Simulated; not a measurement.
## SnSe2 (P-3m1): G0W0 levels on several kinds of atomic data

Wanted: the error that frozen cores and pseudisation leave in GW for SnSe2 (P-3m1).

Main program and level: unnamed code; G0W0 on PBE, plane waves, several kinds of atomic data.

Report form: the programs' logs are mostly left out.

**1. Starting point**

Symmetry: P-3m1, No. 164, trigonal system. Conventional cell: a = 3.811 Å, b = 3.811 Å, c = 6.136 Å, α = 90.00°, β = 90.00°, γ = 120.00°. Nearest to Sn lie 6 Se at 2.72 Å. Se has 3 Sn at 2.72 Å nearest. Farther neighbours and most contacts between anions are not listed.

Geometry: measured cell, ions relaxed with PBE. The runs that relaxed it are not among those shown.

**2. PAW set soft_1 data**

Now the one-shot GW correction: screening in the RPA, then the self-energy of the levels asked for. This step takes PAW set soft_1 files.

This step: G0W0 on PBE, plane waves, PAW; PAW set soft_1.

Contents of input.yaml:

```yaml
crystal:
  lattice:
    - [3.811, 0.0, 0.0]
    - [-1.9055, 3.3004228138, 0.0]
    - [0.0, 0.0, 6.136]
  atoms:
    - { symbol: Sn, position: [0.0, 0.0, 0.0] }
    - { symbol: Se, position: [0.3333333333, 0.6666666667, 0.2614399677] }
    - { symbol: Se, position: [0.6666666667, 0.3333333333, 0.7385600323] }
kpoints:
  mp_grid: { grid: [6, 6, 2] }
hamiltonian:
  xc: pbe
  pseudopotentials: { kind: paw, paw: { folder: soft_1 } }
scf:
  occupations: { method: fixed }
gw:
  n_empty_bands: 321
  ecut_chi: 150.0
  qp_bands: [v6, c3]
  qp_kpoints: [[0, 0, 0]]
  screening: { model: contour_deformation }
```

On the command line:

```sh
dft run input.yaml --threads 2 --pin off --max-ram 73728MiB --backend cuda --events-out ev --progress --plain --runs-dir out --devices 1 --max-vram 13GiB
```

Run time: 9.2 s. Hardware: 1 × NVIDIA H100 80GB HBM3 (shared by 6 runs) with 2 threads of AMD EPYC 7R13 (Zen 3), shared host; peak memory 1.3 GiB; 11 s of CPU time.

Numbers from this step:

```
bands summed                                 : 344
RPA ε∞ on this mesh (eigenvalues)            : 10.92, 13.80, 13.80
plane waves in the screening matrix          : 313
q-points in the mesh                         : 72
least direct G0W0 gap on the computed points : 1.670 eV
```

**3. Hard PAW data**

This step: G0W0 on PBE, plane waves, PAW.

Changes to input.yaml since step 2:

```diff
@@ -13,3 +13,3 @@
   xc: pbe
-  pseudopotentials: { kind: paw, paw: { folder: soft_1 } }
+  pseudopotentials: { kind: paw, source: dft }
 scf:
```

Run time: 11 s. Hardware: 1 × NVIDIA H100 80GB HBM3 (shared by 6 runs) with 2 threads; peak memory 1.4 GiB.

Numbers from this step:

```
bands summed                                 : 348
RPA ε∞ on this mesh (eigenvalues)            : 10.86, 13.78, 13.78
plane waves in the screening matrix          : 313
q-points in the mesh                         : 72
least direct G0W0 gap on the computed points : 1.683 eV
```

**4. Norm-conserving data**

This step: G0W0 on PBE, plane waves, norm-conserving pseudopotentials.

Changes to input.yaml since step 3:

```diff
@@ -13,3 +13,3 @@
   xc: pbe
-  pseudopotentials: { kind: paw, source: dft }
+  pseudopotentials: { kind: nc }
 scf:
```

Wall time 15 s (1 × NVIDIA H100 80GB HBM3 (shared by 6 runs) with 2 threads); peak memory 1.8 GiB; 20 s of CPU time.

Numbers from this step:

* bands summed: 344
* RPA ε∞ on this mesh (eigenvalues): 11.15, 13.87, 13.87
* plane waves in the screening matrix: 313
* least direct G0W0 gap on the computed points: 1.645 eV

**5. All-electron data**

This step: G0W0 on PBE, plane waves, all-electron datasets made for the crystal.

Changes to input.yaml since step 4:

```diff
@@ -13,3 +13,3 @@
   xc: pbe
-  pseudopotentials: { kind: nc }
+  pseudopotentials: { kind: all_electron }
 scf:
```

Elapsed: 69 s, on 1 × NVIDIA H100 80GB HBM3 (shared by 6 runs) with 2 threads; peak memory 4.3 GiB.

This step gave:

```yaml
bands_summed: 380
rpa_eps_infinity_on_this_mesh_eigenvalues: 10.85, 13.77, 13.77
plane_waves_in_the_screening_matrix: 313
least_direct_g0w0_gap_on_the_computed_points: 1.681 eV
```

**6. The levels at Γ**

PBE levels at Γ, in eV from the top filled level at Γ, which need not be the valence top:

```tsv
band	PAW set soft_1	hard PAW	norm-conserving	all-electron
v6	-6.220	-6.220	-6.221	-6.219
v5	-0.382	-0.381	-0.393	-0.380
v4	-0.382	-0.381	-0.393	-0.380
v3	-0.176	-0.175	-0.187	-0.174
v2	-0.176	-0.175	-0.187	-0.174
v1	0.000	0.000	0.000	0.000
c1	1.093	1.098	1.071	1.100
c2	3.287	3.289	3.273	3.290
c3	4.821	4.824	4.810	4.824
```

G0W0 levels at Γ, in eV from the top filled level at Γ, which need not be the valence top:

```tsv
band	PAW set soft_1	hard PAW	norm-conserving	all-electron
v6	-6.261	-6.250	-6.267	-6.260
v5	-0.393	-0.390	-0.406	-0.391
v4	-0.393	-0.390	-0.406	-0.391
v3	-0.137	-0.135	-0.156	-0.134
v2	-0.137	-0.135	-0.156	-0.134
v1	0.000	0.000	0.000	0.000
c1	1.670	1.683	1.645	1.681
c2	3.842	3.854	3.822	3.848
c3	5.448	5.465	5.434	5.468
```

Times are wall times on 1 × NVIDIA H100 80GB HBM3 (shared by 6 runs) with 2 threads of AMD EPYC 7R13 (Zen 3), shared host, good to a factor of about two.

```tsv
data	cutoff (eV)	plane waves	electrons	time	host memory (GiB)
PAW set soft_1	420	1485	46.0	9.2 s	1.3
hard PAW	640	2827	54.0	11 s	1.4
norm-conserving	1170	7055	46.0	15 s	1.8
all-electron	2805	26021	118.0	69 s	4.3
```

**7. Outcome**

```
PAW set soft_1  : direct gap at Γ 1.67 eV (start 1.09 eV)
hard PAW        : direct gap at Γ 1.68 eV (start 1.10 eV)
norm-conserving : direct gap at Γ 1.64 eV (start 1.07 eV)
all-electron    : direct gap at Γ 1.68 eV (start 1.10 eV)
settings        : 6×6×2 mesh, 321 empty bands, screening to 150 eV
```

What this shows: Against the all-electron run, the direct G0W0 gap at Γ differs by −0.01 eV (PAW set soft_1), +0.001 eV (hard PAW) and −0.04 eV (norm-conserving), and the starting gap by −0.01, −0.002 and −0.03 eV. The largest difference in any level is −0.04 eV, for c1 on norm-conserving data. All runs share mesh, empty bands and screening cutoff, which are modest; harder data converge more slowly in bands, so part of the differences is basis error. The many-body steps are scalar-relativistic: spin-orbit coupling is not in them.

[Paths, hosts, dates, memory and timing lines, banners, echoed tables and standing remarks are left out of the program output.]

[Logs are printed without paths, hosts, clocks, repeated set-up lines and the standing remarks that a program may print on its own settings, such as how far it seeks lower states.]

[Runs of the session that timed out or met a known fault of the program may be left out.]

[Cells called generated may have been cut or substituted from an entry of the Crystallography Open Database or the Materials Project.]

[Hosts, paths, dates, database ids (printed as entryN), source tags and the programs' standing remarks are cut or masked in the printed files.]
